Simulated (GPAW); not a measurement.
# NaCl: what the settings do to the optical spectrum

Aim: to see which settings the spectrum of NaCl depends on, and what each costs. The cell comes from an older database entry, whose edges can differ from later determinations, mostly by under a per cent.

Main program and level: GPAW 26.7.0; DFT, LDA, plane-wave PAW (GPAW data sets), scalar-relativistic, RPA, optical limit.

The database entry behind the starting cell differs from later determinations by our own check (an axis about 0.4 % short against later determinations), so it need not match the best structure at ambient conditions.

## (1) The structure

The structure is cubic, space group Fm-3m (No. 225). The conventional cell has a = 5.620 Å, b = 5.620 Å, c = 5.620 Å, α = 90.00°, β = 90.00°, γ = 90.00°. Nearest to Cl lie 6 Na at 2.81 Å. Na has 6 Cl at 2.81 Å nearest. Farther neighbours and most contacts between anions are not listed.

## (2) Ground state

The self-consistent density comes first; it also tells whether there is a gap, which decides the occupations and the need for a Drude term.

This step: DFT, LDA, plane-wave PAW (GPAW data sets), scalar-relativistic, ground state (GPAW 26.7.0).

File gs.py:

```python
from ase import Atoms
from ase.dft.bandgap import bandgap
from gpaw import GPAW, PW, FermiDirac

atoms = Atoms(['Cl', 'Na'],
              cell=[[0.000000000000, 2.810000000000, 2.810000000000],
                    [2.810000000000, 0.000000000000, 2.810000000000],
                    [2.810000000000, 2.810000000000, 0.000000000000]],
              scaled_positions=[[0.500000000000, 0.500000000000, 0.500000000000],
                                [0.000000000000, 0.000000000000, 0.000000000000]],
              pbc=[True, True, True])
atoms.calc = GPAW(mode=PW(500), xc='LDA', kpts={'size': (7, 7, 7), 'gamma': True},
                  occupations=FermiDirac(0.05), maxiter=150, txt='gs.txt')
print('energy (eV)', atoms.get_potential_energy())
print('Fermi level (eV)', atoms.calc.get_fermi_level())
print('valence electrons', atoms.calc.get_number_of_electrons())
print('gap (eV)', bandgap(atoms.calc, output=None)[0])
print('direct gap (eV)', bandgap(atoms.calc, direct=True, output=None)[0])
atoms.calc.write('gs.gpw')
```

The run is started by

```bash
$ OMP_NUM_THREADS=1 python gs.py
```

Numbers of over 12 decimals in the logs are rounded to 6 here.

The log of the run:

```text
__  _  _
 | _ |_)|_||  |
 |__||  | ||/\| - 26.7.0

Versions:
  Python: 3.12.14
  ASE:    3.29.0
  Numpy:  2.5.5
  Scipy:  1.18.1
  Libxc:  7.0.0

Input parameters:
  mode=PW(ecut=500.0),
  kpts=MonkhorstPack(size=(7, 7, 7), gamma=True),
  maxiter=150,
  occupations=Occupations(name='fermi-dirac', width=0.05, fixmagmom=False),
  xc=XC(name='LDA')

Diagonalizing LCAO Hamiltonian
Converting LCAO to pw mode

[...]
|          1 |       -21.477 |     2.000 |
|          2 |       -21.477 |     2.000 |
[...]
|          9 |        16.120 |     0.000 |
|         10 |        16.120 |     0.000 |

Gap: 4.739 eV
Transition (v -> c):
  (s=0, k=0, n=6, [0.00, 0.00, 0.00]) -> (s=0, k=0, n=7, [0.00, 0.00, 0.00])
No difference between direct/indirect transitions

--- standard output ---
energy (eV) -7.363708
Fermi level (eV) 1.296952
valence electrons 14.0
gap (eV) 4.739127
direct gap (eV) 4.739127
[key lines of the parts left out:]
Converged in 8 steps
Free energy:      -7.363708
dipole moment: (-5.290378, -5.290378, -5.290378)  # |e|*Ang
```

Wall time 5.6 s (1 thread of Arm Neoverse V1, shared host); peak memory 0.13 GiB.

Read-outs, printed or worked out from the files:

| Property | Result |
| --- | --- |
| energy | -7.364 eV |
| Fermi energy | 1.297 eV |
| gap on the k-mesh | 4.739 eV |
| direct gap on the mesh | 4.739 eV |
| electrons | 14 |

There is a gap, 4.74 eV on this mesh (points off the mesh can give less), so no carriers' term is needed.

## (3) Bands for the response

At the fixed density, many empty bands are solved on the mesh of the response, since the spectrum sums over them.

This step: DFT, LDA, plane-wave PAW (GPAW data sets), scalar-relativistic, bands at fixed density (GPAW 26.7.0).

File nscf.py:

```python
from ase.dft.bandgap import bandgap
from gpaw import GPAW, FermiDirac

calc = GPAW('gs.gpw').fixed_density(kpts={'size': (16, 16, 16), 'gamma': True}, nbands=37, convergence={'bands': 31},
                                    occupations=FermiDirac(0.001), txt='nscf.txt')
print('gap (eV)', bandgap(calc, output=None)[0])
print('direct gap (eV)', bandgap(calc, direct=True, output=None)[0])
print('top band over the Fermi level (eV)', min(calc.get_eigenvalues(kpt=k)[30] for k in range(len(calc.get_ibz_k_points()))) - calc.get_fermi_level())
calc.write('full.gpw', mode='all')
```

The run is started by

```bash
$ OMP_NUM_THREADS=1 python nscf.py
```

The log of the run:

```text
Diagonalizing LCAO Hamiltonian
Converting LCAO to pw mode
convergence criteria:
- Maximum integral of absolute [eigenst]ate change: 4e-08 eV^2 / valence electron
maximum number of iterations: 150

SCF iterations
|iter     |      energy | eigst |  dens |
|iter:   1||             | +3.50 |       |
|iter:   2||             | +1.90 |       |
|iter:   3||             | +0.13 |       |
[...]
|iter:   9||             | -6.15 |       |
|iter:  10||             | -6.80 |       |
|iter:  11||             | -7.44c|       |
SCF steps: 11
  __  _  _
 | _ |_)|_||  |
 |__||  | ||/\| - 26.7.0

Versions:
  Python: 3.12.14
  ASE:    3.29.0
  Numpy:  2.5.5
  Scipy:  1.18.1
  Libxc:  7.0.0

Input parameters:
  mode=PW(ecut=500.0),
  convergence={'bands': 31},
  gpts=array([21, 21, 21]),
  kpts=MonkhorstPack(size=(16, 16, 16), gamma=True),
  maxiter=150,
  nbands=37,
  occupations=Occupations(name='fermi-dirac', width=0.001, fixmagmom=False),
  parallel={},
  xc=XC(name='LDA')

--- standard output ---
gap (eV) 4.739127
direct gap (eV) 4.739127
top band over the Fermi level (eV) 30.948696
```

The job ended after 2.2 min (1 thread; peak memory 0.27 GiB).

## (4) Dielectric function, RPA

Transitions between filled and empty bands, summed over the zone, give the optical response, so mesh, band count and broadening shape it.

The induced potential is part of this response.

This step: DFT, LDA, plane-wave PAW (GPAW data sets), scalar-relativistic, RPA, optical limit (GPAW 26.7.0).

File df.py:

```python
from gpaw.response.df import DielectricFunction

df = DielectricFunction('full.gpw', frequencies={'type': 'nonlinear', 'domega0': 0.03, 'omega2': 8},
                        ecut=50,
                        eta=0.15,
                        nbands=31,
                        txt='df.txt')
for direction in ['x']:
    df.get_dielectric_function(xc='RPA', direction=direction, filename=f'df_{direction}.csv')
```

The run is started by

```bash
$ OMP_NUM_THREADS=1 python df.py
```

The log of the run:

```text
Using integrator: PointIntegrator
NonLinearFrequencyDescriptor(from 0.000 to 59.487 eV, 487 points)
Nonperiodic BCs:  [False False False]
Using integrator: PointIntegrator
NonLinearFrequencyDescriptor(from 0.000 to 59.487 eV, 487 points)
Nonperiodic BCs:  [False False False]

Calculating chi0 body with:
    Ground state adapter containing:
    Number of spins: 1
    Number of kpoints: 4096
    Number of irreducible kpoints: 145
    Number of completely occupied states: 7
    Number of partially occupied states: 7

    Linear response parametrization:
    q_c: [0.0, 0.0, 0.0]
[...]
Calculating chi0 optical extensions with:
    Ground state adapter containing:
    Number of spins: 1
    Number of kpoints: 4096
    Number of irreducible kpoints: 145
    Number of completely occupied states: 7
    Number of partially occupied states: 7

    Linear response parametrization:
    Number of frequency points: 487
    Planewave cutoff: 50.0
    Number of bands: 31
    Number of planewaves: 27
    Broadening (eta): 0.15
Integrating chi0 head and wings.

Symmetries of q_c:
    Direct symmetries (Uq -> q): 48
    Indirect symmetries (TUq -> q): 0
In total 48 allowed symmetries.

145 groups of equivalent kpoints. 96.4599609375% reduction.

Integral kind: spectral function wings
```

Elapsed: 17 s, on 1 thread; peak memory 0.22 GiB.

Numbers from this step:

```
electronic dielectric constant ε∞, mean over x, y and z (by symmetry where fewer were run) : 2.442
main peak of Im epsilon, first axis                                                        : 8.378 eV
centre of weight of the strongest loss peak in the window                                  : 17.18 eV
```

The Im ε, E ∥ x has structure finer than the step of the table below, so its rows give means over 1 eV, whole bins alone (the curve runs from 0 to 25.0 eV). Peaks (eV: height): 8.4: 3.03, 11.3: 2.42.

Values under the direct gap are tails of Lorentzian lines. Table of Im ε, E ∥ x by photon energy; means over each step:

```csv
photon energy (eV),"Im ε, E ∥ x"
1,0.00558
2,0.0126
3,0.0242
4,0.0566
5,0.413
6,0.937
7,1.75
8,2.73
9,2.19
10,1.88
11,2.32
12,1.96
13,1.46
14,1.11
15,0.804
16,0.648
17,0.564
18,0.550
19,0.611
20,0.515
21,0.527
22,0.363
23,0.313
24,0.336
```

## (5) Long-range kernel, α = 0.8 with scissors of 1 eV

A model kernel that shifts strength to the edge, as excitons do.

This step: DFT, LDA, plane-wave PAW (GPAW data sets), scalar-relativistic, linear-response TDDFT with the long-range kernel, α = 0.8, optical limit (GPAW 26.7.0).

Edit df.py of step 4 so:

```diff
@@ -6,4 +6,5 @@
                         nbands=31,
+                        eshift=1,
                         txt='df.txt')
 for direction in ['x']:
-    df.get_dielectric_function(xc='RPA', direction=direction, filename=f'df_{direction}.csv')
+    df.get_dielectric_function(xc='LR0.8', direction=direction, filename=f'df_{direction}.csv')
```

The run is started by

```bash
$ OMP_NUM_THREADS=1 python df.py
```

The log of the run:

```text
Using integrator: PointIntegrator
NonLinearFrequencyDescriptor(from 0.000 to 59.487 eV, 487 points)
Nonperiodic BCs:  [False False False]
Using integrator: PointIntegrator
NonLinearFrequencyDescriptor(from 0.000 to 59.487 eV, 487 points)
Nonperiodic BCs:  [False False False]

Calculating chi0 body with:
    Ground state adapter containing:
    Number of spins: 1
    Number of kpoints: 4096
    Number of irreducible kpoints: 145
    Number of completely occupied states: 7
    Number of partially occupied states: 7

    Linear response parametrization:
    q_c: [0.0, 0.0, 0.0]
[...]
Calculating chi0 optical extensions with:
    Ground state adapter containing:
    Number of spins: 1
    Number of kpoints: 4096
    Number of irreducible kpoints: 145
    Number of completely occupied states: 7
    Number of partially occupied states: 7

    Linear response parametrization:
    Number of frequency points: 487
    Planewave cutoff: 50.0
    Number of bands: 31
    Number of planewaves: 27
    Broadening (eta): 0.15
Integrating chi0 head and wings.

Symmetries of q_c:
    Direct symmetries (Uq -> q): 48
    Indirect symmetries (TUq -> q): 0
In total 48 allowed symmetries.

145 groups of equivalent kpoints. 96.4599609375% reduction.

Integral kind: spectral function wings
```

The job ended after 17 s (1 thread; peak memory 0.22 GiB).

Read-outs, printed or worked out from the files:

- electronic dielectric constant ε∞, mean over x, y and z (by symmetry where fewer were run): 2.451
- main peak of Im epsilon, first axis: 9.160 eV
- centre of weight of the strongest loss peak in the window: 18.00 eV

The Im ε has structure finer than the step of the table below, so its rows give means over 1 eV, whole bins alone (the curve runs from 0 to 25.0 eV). Peaks (eV: height): base run 8.4: 3.03, 11.3: 2.42; long-range kernel, α = 0.8 with scissors of 1 eV 9.2: 3.45, 11.6: 2.43.

The runs together. Im ε against photon energy; means over each step:

```csv
photon energy (eV),base run,"long-range kernel, α = 0.8 with scissors of 1 eV"
1,0.00558,0.00466
2,0.0126,0.0102
3,0.0242,0.0181
4,0.0566,0.0323
5,0.413,0.0753
6,0.937,0.568
7,1.75,1.30
8,2.73,2.44
9,2.19,3.29
10,1.88,2.27
11,2.32,2.06
12,1.96,2.38
13,1.46,1.83
14,1.11,1.37
15,0.804,1.01
16,0.648,0.750
17,0.564,0.619
18,0.550,0.546
19,0.611,0.547
20,0.515,0.598
21,0.527,0.505
22,0.363,0.510
23,0.313,0.351
24,0.336,0.313
```

ε∞ goes from 2.44 to 2.45, the main peak goes from 8.38 to 9.16 eV and the centre of weight of the strongest loss peak goes from 17.2 to 18.0 eV, at about the same cost with the bands' step included (this step alone took 17 s, against 17 s). Kernel and scissors change together here, so their effects are mixed.

## (6) Scissors of 0.5 eV

A scissors shift moves all empty bands up rigidly, as a cheap stand-in for the quasiparticle correction.

This step: DFT, LDA, plane-wave PAW (GPAW data sets), scalar-relativistic, RPA, optical limit (GPAW 26.7.0).

File df.py:

```python
from gpaw.response.df import DielectricFunction

df = DielectricFunction('full.gpw', frequencies={'type': 'nonlinear', 'domega0': 0.03, 'omega2': 8},
                        ecut=50,
                        eta=0.15,
                        nbands=31,
                        eshift=0.5,
                        txt='df.txt')
for direction in ['x']:
    df.get_dielectric_function(xc='RPA', direction=direction, filename=f'df_{direction}.csv')
```

The run is started by

```bash
$ OMP_NUM_THREADS=1 python df.py
```

The log of the run:

```text
Using integrator: PointIntegrator
NonLinearFrequencyDescriptor(from 0.000 to 59.487 eV, 487 points)
Nonperiodic BCs:  [False False False]
Using integrator: PointIntegrator
NonLinearFrequencyDescriptor(from 0.000 to 59.487 eV, 487 points)
Nonperiodic BCs:  [False False False]

Calculating chi0 body with:
    Ground state adapter containing:
    Number of spins: 1
    Number of kpoints: 4096
    Number of irreducible kpoints: 145
    Number of completely occupied states: 7
    Number of partially occupied states: 7

    Linear response parametrization:
    q_c: [0.0, 0.0, 0.0]
[...]
Calculating chi0 optical extensions with:
    Ground state adapter containing:
    Number of spins: 1
    Number of kpoints: 4096
    Number of irreducible kpoints: 145
    Number of completely occupied states: 7
    Number of partially occupied states: 7

    Linear response parametrization:
    Number of frequency points: 487
    Planewave cutoff: 50.0
    Number of bands: 31
    Number of planewaves: 27
    Broadening (eta): 0.15
Integrating chi0 head and wings.

Symmetries of q_c:
    Direct symmetries (Uq -> q): 48
    Indirect symmetries (TUq -> q): 0
In total 48 allowed symmetries.

145 groups of equivalent kpoints. 96.4599609375% reduction.

Integral kind: spectral function wings
```

Elapsed: 17 s, on 1 thread; peak memory 0.22 GiB.

Read-outs, printed or worked out from the files:

| Quantity | Value |
| --- | --- |
| electronic dielectric constant ε∞, mean over x, y and z (by symmetry where fewer were run) | 2.376 |
| main peak of Im epsilon, first axis | 8.878 eV |
| centre of weight of the strongest loss peak in the window | 17.75 eV |

The Im ε has structure finer than the step of the table below, so its rows give means over 1 eV, whole bins alone (the curve runs from 0 to 25.0 eV). Peaks (eV: height): base run 8.4: 3.03, 11.3: 2.42; scissors of 0.5 eV 8.9: 3.03, 11.8: 2.42.

The runs together. Im ε against photon energy; means over each step:

```csv
photon energy (eV),base run,scissors of 0.5 eV
1,0.00558,0.00460
2,0.0126,0.0102
3,0.0242,0.0185
4,0.0566,0.0355
5,0.413,0.160
6,0.937,0.700
7,1.75,1.22
8,2.73,2.32
9,2.19,2.75
10,1.88,1.81
11,2.32,2.12
12,1.96,2.24
13,1.46,1.63
14,1.11,1.38
15,0.804,0.934
16,0.648,0.702
17,0.564,0.610
18,0.550,0.531
19,0.611,0.622
20,0.515,0.555
21,0.527,0.531
22,0.363,0.456
23,0.313,0.309
24,0.336,0.345
```

ε∞ goes from 2.44 to 2.38, the main peak goes from 8.38 to 8.88 eV and the centre of weight of the strongest loss peak goes from 17.2 to 17.8 eV, at about the same cost with the bands' step included (this step alone took 17 s, against 17 s).

## (7) Another setting tried

In this try the input is made faulty on purpose, to show what that does.

This step: DFT, LDA, plane-wave PAW (GPAW data sets), scalar-relativistic, linear-response TDDFT with the alda2 kernel, optical limit (GPAW 26.7.0).

File df.py:

```python
from gpaw.response.df import DielectricFunction

df = DielectricFunction('full.gpw', frequencies={'type': 'nonlinear', 'domega0': 0.03, 'omega2': 8},
                        ecut=50,
                        eta=0.15,
                        nbands=31,
                        txt='df.txt')
for direction in ['x']:
    df.get_dielectric_function(xc='ALDA2', direction=direction, filename=f'df_{direction}.csv')
```

The run is started by

```bash
$ OMP_NUM_THREADS=1 python df.py
```

The log of the run:

```text
Using integrator: PointIntegrator
NonLinearFrequencyDescriptor(from 0.000 to 59.487 eV, 487 points)
Nonperiodic BCs:  [False False False]
Using integrator: PointIntegrator
NonLinearFrequencyDescriptor(from 0.000 to 59.487 eV, 487 points)
Nonperiodic BCs:  [False False False]

Calculating chi0 body with:
    Ground state adapter containing:
    Number of spins: 1
    Number of kpoints: 4096
    Number of irreducible kpoints: 145
    Number of completely occupied states: 7
    Number of partially occupied states: 7

    Linear response parametrization:
    q_c: [0.0, 0.0, 0.0]
    Number of frequency points: 487
    Planewave cutoff: 50.0
    Number of bands: 31
    Number of planewaves: 27
    Broadening (eta): 0.15

Integrating chi0 body.

Symmetries of q_c:
    Direct symmetries (Uq -> q): 48
    Indirect symmetries (TUq -> q): 0
In total 48 allowed symmetries.

145 groups of equivalent kpoints. 96.4599609375% reduction.

Integral kind: spectral function

Calculating chi0 optical extensions with:
    Ground state adapter containing:
    Number of spins: 1
    Number of kpoints: 4096
    Number of irreducible kpoints: 145
    Number of completely occupied states: 7
    Number of partially occupied states: 7

    Linear response parametrization:
    Number of frequency points: 487
    Planewave cutoff: 50.0
    Number of bands: 31
    Number of planewaves: 27
    Broadening (eta): 0.15
Integrating chi0 head and wings.

Symmetries of q_c:
    Direct symmetries (Uq -> q): 48
    Indirect symmetries (TUq -> q): 0
In total 48 allowed symmetries.

145 groups of equivalent kpoints. 96.4599609375% reduction.

Integral kind: spectral function wings

--- standard output ---
[traceback left out]
AssertionError
```

Elapsed: 17 s, on 1 thread; peak memory 0.22 GiB.

The run ended with an error.

The fault put into the input: a kernel that the program lacks.

The cure is a kernel that the program knows, such as RPA or ALDA.

## (8) Tetrahedron sum

Tetrahedron integration interpolates energies linearly between mesh points.

This step: DFT, LDA, plane-wave PAW (GPAW data sets), scalar-relativistic, RPA, optical limit (GPAW 26.7.0).

Edit df.py of step 7 so:

```diff
@@ -6,4 +6,5 @@
                         nbands=31,
+                        integrationmode='tetrahedron integration',
                         txt='df.txt')
 for direction in ['x']:
-    df.get_dielectric_function(xc='ALDA2', direction=direction, filename=f'df_{direction}.csv')
+    df.get_dielectric_function(xc='RPA', direction=direction, filename=f'df_{direction}.csv')
```

The run is started by

```bash
$ OMP_NUM_THREADS=1 python df.py
```

The log of the run:

```text
Using integrator: TetrahedronIntegrator
NonLinearFrequencyDescriptor(from 0.000 to 59.487 eV, 487 points)
Nonperiodic BCs:  [False False False]
Using integrator: TetrahedronIntegrator
NonLinearFrequencyDescriptor(from 0.000 to 59.487 eV, 487 points)
Nonperiodic BCs:  [False False False]

Calculating chi0 body with:
    Ground state adapter containing:
    Number of spins: 1
    Number of kpoints: 4096
    Number of irreducible kpoints: 145
    Number of completely occupied states: 7
    Number of partially occupied states: 7

    Linear response parametrization:
[...]
Calculating chi0 optical extensions with:
    Ground state adapter containing:
    Number of spins: 1
    Number of kpoints: 4096
    Number of irreducible kpoints: 145
    Number of completely occupied states: 7
    Number of partially occupied states: 7

    Linear response parametrization:
    Number of frequency points: 487
    Planewave cutoff: 50.0
    Number of bands: 31
    Number of planewaves: 27
    Broadening (eta): 0.15
Integrating chi0 head and wings.

Symmetries of q_c:
    Direct symmetries (Uq -> q): 48
    Indirect symmetries (TUq -> q): 0
In total 48 allowed symmetries.

145 groups of equivalent kpoints. 96.4599609375% reduction.
```

Elapsed: 20 s, on 1 thread; peak memory 0.23 GiB.

Numbers from this step:

- electronic dielectric constant ε∞, mean over x, y and z (by symmetry where fewer were run): 2.441
- main peak of Im epsilon, first axis: 8.332 eV
- centre of weight of the strongest loss peak in the window: 17.30 eV

The tetrahedron sum gives smoother curves; where it departs from the point sum, at least one of the two isn't converged on this mesh.

[end of part 1 of 2]

[Machine, clock and banner lines and Python warnings are left out of the logs.]

[Logs are printed without paths, hosts, clocks, repeated set-up lines and the standing remarks that a program may print on its own settings, such as how far it seeks lower states.]

[Hosts, paths, dates, database ids (printed as entryN), source tags and the programs' standing remarks are cut or masked in the printed files.]
